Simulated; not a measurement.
**Charge state 0 of Cd_Mg in MgF2 (P4_2/mnm)**

Wanted: the geometry of Cd_Mg at charge 0 in MgF2 (P4_2/mnm), and the states that it brings. We take a cell of 72 host atoms with 1 Mg taken out and 1 Cd put in.

Method: plane-wave PAW DFT, PBEsol; relaxation and single points of a defect supercell.

### Step 1. Starting point

The cell holds 72 atoms: 23 Mg, 48 F and 1 Cd. Cell: a = 9.279 Å, b = 9.279 Å, c = 9.191 Å, α = 90.0°, β = 90.0°, γ = 90.0°. It derives from MgF2 (space group P4_2/mnm). Nearest the centre at fractional (0.500, 0.500, 0.667): Cd68 at 0.00 Å, F15 at 1.99 Å, F71 at 1.99 Å, F28 at 2.00 Å, F54 at 2.00 Å, F34 at 2.00 Å, F48 at 2.00 Å, Mg62 at 3.06 Å.

Known beforehand: the electronic dielectric constant, (2.03, 2.03, 2.06), and the static one, (5.73, 5.73, 4.84), from a response run on this crystal (DFPT, PBEsol) at that run's own cell.

The cell's shortest repeat is 9.2 Å.

### Step 2. Geometry, PBEsol

Random displacements of about 0.05 Å break the site symmetry at the start, so that the relaxation can reach a distorted minimum if there is one. Forces are taken at one point at (¼, ¼, ¼).

q0.relax/input.yaml reads:

```yaml
crystal:
  lattice:
    - [9.27873723, 0.0, 0.0]
    - [0.0, 9.27873723, 0.0]
    - [0.0, 0.0, 9.19092355]
  atoms:
    - { symbol: Mg, position: [0.25, 0.25, 0.16666667] }
    - { symbol: Mg, position: [0.0, 0.0, 0.0] }
    - { symbol: F, position: [0.34826869, 0.34826869, 0.0] }
    - { symbol: F, position: [0.40173131, 0.09826869, 0.16666667] }
    - { symbol: F, position: [0.15173131, 0.15173131, 0.0] }
    - { symbol: F, position: [0.09826869, 0.40173131, 0.16666667] }
    - { symbol: Mg, position: [0.25, 0.25, 0.5] }
    - { symbol: Mg, position: [0.0, 0.0, 0.33333333] }
    - { symbol: F, position: [0.34826869, 0.34826869, 0.33333333] }
    - { symbol: F, position: [0.40173131, 0.09826869, 0.5] }
    - { symbol: F, position: [0.15173131, 0.15173131, 0.33333333] }
    - { symbol: F, position: [0.09826869, 0.40173131, 0.5] }
    - { symbol: Mg, position: [0.25, 0.25, 0.83333333] }
    - { symbol: Mg, position: [0.0, 0.0, 0.66666667] }
    - { symbol: F, position: [0.34826869, 0.34826869, 0.66666667] }
    - { symbol: F, position: [0.40173131, 0.09826869, 0.83333333] }
    - { symbol: F, position: [0.15173131, 0.15173131, 0.66666667] }
    - { symbol: F, position: [0.09826869, 0.40173131, 0.83333333] }
    - { symbol: Mg, position: [0.25, 0.75, 0.16666667] }
    - { symbol: Mg, position: [0.0, 0.5, 0.0] }
    - { symbol: F, position: [0.34826869, 0.84826869, 0.0] }
    - { symbol: F, position: [0.40173131, 0.59826869, 0.16666667] }
    - { symbol: F, position: [0.15173131, 0.65173131, 0.0] }
    - { symbol: F, position: [0.09826869, 0.90173131, 0.16666667] }
    - { symbol: Mg, position: [0.25, 0.75, 0.5] }
    - { symbol: Mg, position: [0.0, 0.5, 0.33333333] }
    - { symbol: F, position: [0.34826869, 0.84826869, 0.33333333] }
    - { symbol: F, position: [0.40173131, 0.59826869, 0.5] }
    - { symbol: F, position: [0.15173131, 0.65173131, 0.33333333] }
    - { symbol: F, position: [0.09826869, 0.90173131, 0.5] }
    - { symbol: Mg, position: [0.25, 0.75, 0.83333333] }
    - { symbol: Mg, position: [0.0, 0.5, 0.66666667] }
    - { symbol: F, position: [0.34826869, 0.84826869, 0.66666667] }
    - { symbol: F, position: [0.40173131, 0.59826869, 0.83333333] }
    - { symbol: F, position: [0.15173131, 0.65173131, 0.66666667] }
    - { symbol: F, position: [0.09826869, 0.90173131, 0.83333333] }
    - { symbol: Mg, position: [0.75, 0.25, 0.16666667] }
    - { symbol: Mg, position: [0.5, 0.0, 0.0] }
    - { symbol: F, position: [0.84826869, 0.34826869, 0.0] }
    - { symbol: F, position: [0.90173131, 0.09826869, 0.16666667] }
    - { symbol: F, position: [0.65173131, 0.15173131, 0.0] }
    - { symbol: F, position: [0.59826869, 0.40173131, 0.16666667] }
    - { symbol: Mg, position: [0.75, 0.25, 0.5] }
    - { symbol: Mg, position: [0.5, 0.0, 0.33333333] }
    - { symbol: F, position: [0.84826869, 0.34826869, 0.33333333] }
    - { symbol: F, position: [0.90173131, 0.09826869, 0.5] }
    - { symbol: F, position: [0.65173131, 0.15173131, 0.33333333] }
    - { symbol: F, position: [0.59826869, 0.40173131, 0.5] }
    - { symbol: Mg, position: [0.75, 0.25, 0.83333333] }
    - { symbol: Mg, position: [0.5, 0.0, 0.66666667] }
    - { symbol: F, position: [0.84826869, 0.34826869, 0.66666667] }
    - { symbol: F, position: [0.90173131, 0.09826869, 0.83333333] }
    - { symbol: F, position: [0.65173131, 0.15173131, 0.66666667] }
    - { symbol: F, position: [0.59826869, 0.40173131, 0.83333333] }
    - { symbol: Mg, position: [0.75, 0.75, 0.16666667] }
    - { symbol: Mg, position: [0.5, 0.5, 0.0] }
    - { symbol: F, position: [0.84826869, 0.84826869, 0.0] }
    - { symbol: F, position: [0.90173131, 0.59826869, 0.16666667] }
    - { symbol: F, position: [0.65173131, 0.65173131, 0.0] }
    - { symbol: F, position: [0.59826869, 0.90173131, 0.16666667] }
    - { symbol: Mg, position: [0.75, 0.75, 0.5] }
    - { symbol: Mg, position: [0.5, 0.5, 0.33333333] }
    - { symbol: F, position: [0.84826869, 0.84826869, 0.33333333] }
    - { symbol: F, position: [0.90173131, 0.59826869, 0.5] }
    - { symbol: F, position: [0.65173131, 0.65173131, 0.33333333] }
    - { symbol: F, position: [0.59826869, 0.90173131, 0.5] }
    - { symbol: Mg, position: [0.75, 0.75, 0.83333333] }
    - { symbol: Cd, position: [0.5, 0.5, 0.66666667] }
    - { symbol: F, position: [0.84826869, 0.84826869, 0.66666667] }
    - { symbol: F, position: [0.90173131, 0.59826869, 0.83333333] }
    - { symbol: F, position: [0.65173131, 0.65173131, 0.66666667] }
    - { symbol: F, position: [0.59826869, 0.90173131, 0.83333333] }
  host:
    repeats: [2, 2, 3]
    atoms:
      - { symbol: Mg, position: [0.5, 0.5, 0.5] }
      - { symbol: Mg, position: [0.0, 0.0, 0.0] }
      - { symbol: F, position: [0.69653738, 0.69653738, 0.0] }
      - { symbol: F, position: [0.80346262, 0.19653738, 0.5] }
      - { symbol: F, position: [0.30346262, 0.30346262, 0.0] }
      - { symbol: F, position: [0.19653738, 0.80346262, 0.5] }
basis:
  ecutwfc: 420
  xc_grid: 2
hamiltonian:
  xc: pbesol
  pseudopotentials: { kind: paw, paw: { folder: soft_1 }, xc_functional: pbe }
kpoints:
  mp_grid: { grid: [1, 1, 1], shift: [0.25, 0.25, 0.25] }
scf:
  occupations: { method: fixed }
  max_iter: 80
output:
  forces: true
  charged_corrections:
    epsilon: [2.03, 2.03, 2.06]
    static_epsilon: [5.73, 5.73, 4.84]
    defect_position: [0.5, 0.5, 0.666667]
relax:
  f_tol: 0.02
  max_steps: 80
  random_displacement: { amplitude: 0.05, seed: 3851 }
checkpoint:
  write: "../q0.relax.run"
  compress: false
  write_wavefunctions: true
  write_every: 100000
```

On the command line:

```console
> dft run input.yaml --threads 4 --pin off --max-ram 7536MiB --backend cpu --events-out ev --progress --plain --runs-dir out
```

Numbers of over 12 decimals in the logs are rounded to 6 here.

The log of the run:

```text
[... repeated set-up lines and file paths are left out, and long positions are rounded to six places ...]
Engine: dft, aarch64-unknown-linux-gnu
Pseudopotentials: kind: paw
Pseudopotential: Mg, paw, valence charge 10, recommended cutoff 420 eV (normal), soft_1/Mg.paw
Pseudopotential: F, paw, valence charge 7, recommended cutoff 420 eV (normal), soft_1/F.paw
Pseudopotential: Cd, paw, valence charge 20, recommended cutoff 420 eV (normal), soft_1/Cd.paw
Functional definition: PBEsol
  exchange = pbesol_x
  correlation = pbesol_c
Crystal: 72 atoms, lattice volume = 791.292 Å³
Basis set: ecut = 420 eV, 15483 PW (Γ), exchange–correlation on 128×128×128 points (8 copies of the dense FFT grid, shifted against one another)
Bands: 365, of which v1, the nominal top of the filled ones, is band 293 counted from 1 (292 counted from 0)
Symmetry: 1 space group operations
k-points: 1
Non-local potential: Mg, projectors of the file, l = 0: 3, l = 1: 2, l = 2: 1
Non-local potential: F, projectors of the file, l = 0: 2, l = 1: 2, l = 2: 1
Non-local potential: Cd, projectors of the file, l = 0: 3, l = 1: 2, l = 2: 2, l = 3: 1
PAW form: soft (Blöchl's): semilocal exchange-correlation on the pseudo side does not see the compensation charge
PAW frozen core: Mg, regenerated for the run's functional, and the local potential with it (the file was generated under x = pbe(κ = 0.804, μ = 0.219515), c = pbe(β = 0.066725))
PAW frozen core: F, regenerated for the run's functional, and the local potential with it (the file was generated under x = pbe(κ = 0.804, μ = 0.219515), c = pbe(β = 0.066725))
PAW frozen core: Cd, regenerated for the run's functional, and the local potential with it (the file was generated under x = pbe(κ = 0.804, μ = 0.219515), c = pbe(β = 0.066725))
PAW one-centre angular grid: Mg, 110 points (default); XC on 64 Gauss nodes
PAW one-centre angular grid: F, 110 points (default); XC on 64 Gauss nodes
PAW one-centre angular grid: Cd, 590 points (default); XC on 64 Gauss nodes
Initial density: superposition of atomic densities (chi_scale 0.1, normalization cell, long waves kept (reshape's long-wave potential 0.54 eV rms))
Initial wavefunctions: pseudopotential atomic-orbital guess
Functional: x = pbesol(κ = 0.804, μ = 0.123457), c = pbesol(β = 0.046)
SCF iter   1: F=—  HF=-90730.547295 eV  |F-HF|=—  |Δ(HF+E_count)|=         —  Δρ=1.25e-1  dr2=9.29e1  ethr=3.10e-3  ⟨swp⟩=5.0  Hψ=1082  notcnv=0  defer=70
preconditioner: auto → Resta (q_TF=auto, 2.595 Å⁻¹)  ε∞=3.0  [insulator: Δε(μ)=4.694 eV  Ē_g=18.529 eV  n_scr=250 (ndim 8)  ℏωp=26.2 eV  f_vac=0.006  ε∞_Penn≈3.0]
SCF iter   2: F=—  HF=-90700.531798 eV  |F-HF|=—  |Δ(HF+E_count)|=    3.00e1  Δρ=4.83e-2  dr2=1.72e1  ethr=3.10e-3  ⟨swp⟩=3.0  Hψ=838  notcnv=0  defer=70
SCF iter   3: F=—  HF=-90696.842447 eV  |F-HF|=—  |Δ(HF+E_count)|=    3.69e0  Δρ=1.91e-2  dr2=3.29e0  ethr=2.93e-3  ⟨swp⟩=2.0  Hψ=544  notcnv=0  defer=68
SCF iter   4: F=—  HF=-90696.063130 eV  |F-HF|=—  |Δ(HF+E_count)|=   7.79e-1  Δρ=4.78e-3  dr2=2.20e-1  ethr=5.61e-4  ⟨swp⟩=2.0  Hψ=664  notcnv=0  defer=68
SCF iter   5: F=—  HF=-90696.050013 eV  |F-HF|=—  |Δ(HF+E_count)|=   1.31e-2  Δρ=1.73e-3  dr2=1.89e-2  ethr=3.75e-5  ⟨swp⟩=2.0  Hψ=542  notcnv=0  defer=70
SCF iter   6: F=—  HF=-90696.059991 eV  |F-HF|=—  |Δ(HF+E_count)|=   9.98e-3  Δρ=7.16e-4  dr2=2.61e-3  ethr=3.23e-6  ⟨swp⟩=3.0  Hψ=593  notcnv=0  defer=70
SCF iter   7: F=—  HF=-90696.062750 eV  |F-HF|=—  |Δ(HF+E_count)|=   2.76e-3  Δρ=2.58e-4  dr2=3.25e-4  ethr=4.46e-7  ⟨swp⟩=2.0  Hψ=592  notcnv=0  defer=70
SCF iter   8: F=—  HF=-90696.062860 eV  |F-HF|=—  |Δ(HF+E_count)|=   1.10e-4  Δρ=8.44e-5  dr2=3.69e-5  ethr=5.54e-8  ⟨swp⟩=2.0  Hψ=590  notcnv=0  defer=70
SCF iter   9: F=-90696.062898 eV  HF=-90696.062895 eV  |F-HF|=2.65e-6  |Δ(HF+E_count)|=   3.46e-5  Δρ=1.67e-5  dr2=1.96e-6  ethr=1.71e-9  ⟨swp⟩=4.0  Hψ=1152  notcnv=0
SCF 1 converged in 9 iterations: F = -90696.062898 eV  dr2 = 1.96e-6
  greatest PAW one-centre occupation: 1.001 electrons in one spin orbital (limit 2), on the Cd atom at site 67 (counted from 0), in its partial waves of l = 1
relax step   1: F+E_penalty+E_count = -90696.06289750 eV  Δ(F+E_penalty+E_count) = +0.000e0 eV  max|allowed force component| = 3.623e0 eV/Å  Δτ_max = 0.0000 Å  (9 SCF iters, dr2 threshold 1.00e-5 eV, accepted)
[... the SCF cycles and remarks between the steps are left out from here to the last step ...]
relax step   2: F+E_penalty+E_count = -90697.71958560 eV  Δ(F+E_penalty+E_count) = -1.657e0 eV  max|allowed force component| = 1.112e0 eV/Å  Δτ_max = 0.1172 Å  (5 SCF iters, dr2 threshold 1.00e-4 eV, accepted)
relax step   3: F+E_penalty+E_count = -90698.26369577 eV  Δ(F+E_penalty+E_count) = -5.441e-1 eV  max|allowed force component| = 1.557e-1 eV/Å  Δτ_max = 0.0744 Å  (5 SCF iters, dr2 threshold 7.73e-5 eV, accepted)
relax step   4: F+E_penalty+E_count = -90698.26975188 eV  Δ(F+E_penalty+E_count) = -6.056e-3 eV  max|allowed force component| = 1.467e-2 eV/Å  Δτ_max = 0.0168 Å  (6 SCF iters, dr2 threshold 1.52e-6 eV, accepted)
iter 1 solved again at ethr=4.05e-11 eV; its pass at ethr=3.10e-3 eV (dr2=2.37e-7 eV) is discarded
SCF iter   1: F=—  HF=-90698.269673 eV  |F-HF|=—  |Δ(HF+E_count)|=         —  Δρ=7.24e-6  dr2=2.40e-7  ethr=4.05e-11  ⟨swp⟩=1.0  Hψ=893  notcnv=0  defer=68
SCF iter   2: F=-90698.269752 eV  HF=-90698.269752 eV  |F-HF|=3.78e-10  |Δ(HF+E_count)|=   7.90e-5  Δρ=2.08e-6  dr2=3.25e-8  ethr=1.71e-11  ⟨swp⟩=3.0  Hψ=1258  notcnv=0
SCF 5 converged in 2 iterations: F = -90698.269752 eV  dr2 = 3.25e-8
relax step   5: F+E_penalty+E_count = -90698.26975199 eV  Δ(F+E_penalty+E_count) = -1.108e-7 eV  max|allowed force component| = 1.470e-2 eV/Å  Δτ_max = 0.0000 Å  (2 SCF iters, accepted)
NSCF: frozen V_eff on 1 k-points
the band table was solved once a step of the walk had ended and its energy, with any forces and stress, was formed, with the checks that follow a solve (1520 applications of the Hamiltonian). They found nothing against the state; [...]
SCF converged after 2 iterations
Free energy (F): -90698.269752 eV
Harris-Foulkes:  -90698.269752 eV  (|F-HF|=3.78e-10)
Internal energy: -90698.269752 eV  (E = F + TS)
E sigma→0 (E₀):  -90698.269752 eV
Fermi energy:    2.599359 eV
--- Per-component energies (eV) ---
  E_band       = -9945.539842
  E_kinetic    = 11623.153705
  E_local      = -68067.503396  (includes V_loc(G=0)·N_el)
  E_nonlocal   = 8821.590518
  E_hartree    = 24215.789898
  E_xc         = -4436.838155
  E_vxc        = -5725.667902  (∫ρ·V_xc dr)
  E_paw        = -20217.057244  (= ΣΔE_a)
  E_vpaw       = -5028.723874  (= ΣTr[D̂ρ^β])
  E_aug_tail   = 0.029534  (compensation charges beyond the density's cutoff)
  E_ewald      = -42641.167654
  E_core_change = 3.733042  (= ΣΔE_core)
  E_smearing   = -0.000000  (= −TS)
  E_closure    = -0.000000  (closes the sum)
  Σ components = -90698.269752   (vs F -90698.269752, Δ=0.00e0)
--- Forces (eV/Å), atoms counted from 1 ---
  atom   1  Mg    -0.00066494    -0.00010748    -0.00035740
  atom   2  Mg    -0.00030617     0.00137815     0.00032346
  [... 12 atoms left out ...]
  atom  15  F      0.00730082     0.00846731    -0.00050290
  [... 12 atoms left out ...]
  atom  28  F     -0.00281809     0.00284462    -0.00582971
  [... 5 atoms left out ...]
  atom  34  F     -0.00324526     0.00347679     0.00551286
  atom  35  F      0.00117291    -0.00032981    -0.00027131
  [... 12 atoms left out ...]
  atom  48  F      0.00345871    -0.00298681    -0.00605191
  [... 5 atoms left out ...]
  atom  54  F      0.00308632    -0.00203599     0.00555227
  [... 1 atom left out ...]
  atom  56  Mg     0.00003873     0.00146229     0.01372774
  [... 5 atoms left out ...]
  atom  62  Mg    -0.00066137     0.00114783    -0.01470123
  [... 5 atoms left out ...]
  atom  68  Cd     0.00261069    -0.00248422    -0.00088895
  [... 2 atoms left out ...]
  atom  71  F     -0.00732742    -0.00640175     0.00005554
  [... 1 atom left out ...]
  max |Σ_I F_I| component: 6.64e-5 eV/Å
--- Band table (eV) ---
  k-point 0: bands = ["-95.2526", "-68.0153", "-68.0151", "-67.9615", [... 357 left out ...] "18.0596", "18.0932", "18.1711", "18.1852"]
--- Relaxed structure (5 steps of the walk, 5 accepted, 0 SCFs on fresh bases) ---
  F+E_penalty+E_count = -90698.26975199 eV   max|allowed force component| = 1.470e-2 eV/Å
  atoms:
    - { symbol: Mg, position: [0.250886, 0.251071, 0.166611] }
    - { symbol: Mg, position: [0.000284, 0.000443, 0.001256] }
    [... 12 atoms left out ...]
    - { symbol: F, position: [0.336846, 0.336993, 0.666630] }
    [... 12 atoms left out ...]
    - { symbol: F, position: [0.395689, 0.605096, 0.480632] }
    [... 5 atoms left out ...]
    - { symbol: F, position: [0.395692, 0.605094, 0.852677] }
    - { symbol: F, position: [0.154354, 0.651141, 0.666617] }
    [... 12 atoms left out ...]
    - { symbol: F, position: [0.604750, 0.395885, 0.480807] }
    [... 5 atoms left out ...]
    - { symbol: F, position: [0.604761, 0.395850, 0.852514] }
    [... 1 atom left out ...]
    - { symbol: Mg, position: [0.500287, 0.500409, 0.004998] }
    [... 5 atoms left out ...]
    - { symbol: Mg, position: [0.500305, 0.500445, 0.328312] }
    [... 5 atoms left out ...]
    - { symbol: Cd, position: [0.500113, 0.500636, 0.666670] }
    [... 2 atoms left out ...]
    - { symbol: F, position: [0.663795, 0.663859, 0.666624] }
    [... 1 atom left out ...]
```

Run time: 65 s. Hardware: 4 threads of Arm Neoverse V1, shared host; peak memory 1.9 GiB.

The steps of the relaxation:

```tsv
step	energy less that of the first step (eV)	largest force component (eV/Å)
1	0.0000	3.6233
2	-1.6567	1.1124
3	-2.2008	0.1557
4	-2.2069	0.0147
5	-2.2069	0.0147
```

The atoms that moved most (Å, from the sites as typed, ahead of the random displacement, the mean shift of all atoms taken out):

```tsv
atom	dx	dy	dz	length
F34	-0.059	0.059	0.178	0.197
F28	-0.059	0.059	-0.178	0.196
F54	0.058	-0.059	0.177	0.195
F48	0.058	-0.059	-0.176	0.194
F15	-0.109	-0.109	0.000	0.154
F71	0.109	0.108	0.000	0.154
Mg61	0.042	0.042	-0.021	0.063
Mg13	-0.042	-0.042	0.021	0.063
```

The largest force component ends at 0.0147 eV/Å, within the tolerance of 0.02 eV/Å. The energy fell by 2.21 eV, counted from the randomly displaced start.

Neighbours of Cd68 at the end:

```tsv
atom	distance (Å)
F71	2.145
F15	2.145
F34	2.191
F28	2.191
F48	2.192
F54	2.192
Mg56	3.110
Mg62	3.110
```

(Continued in part 2 of 2.)

[Logs are printed without paths, hosts, clocks, repeated set-up lines and the standing remarks that a program may print on its own settings, such as how far it seeks lower states.]

[Hosts, paths, dates, database ids (printed as entryN), source tags and the programs' standing remarks are cut or masked in the printed files.]

[A defect's name tells the site on which it was built; relaxed atoms can leave that site.]

[For some hosts the program warned that the k-mesh of the response run may be too coarse for force constants and the static dielectric constant; such warnings are not shown here.]
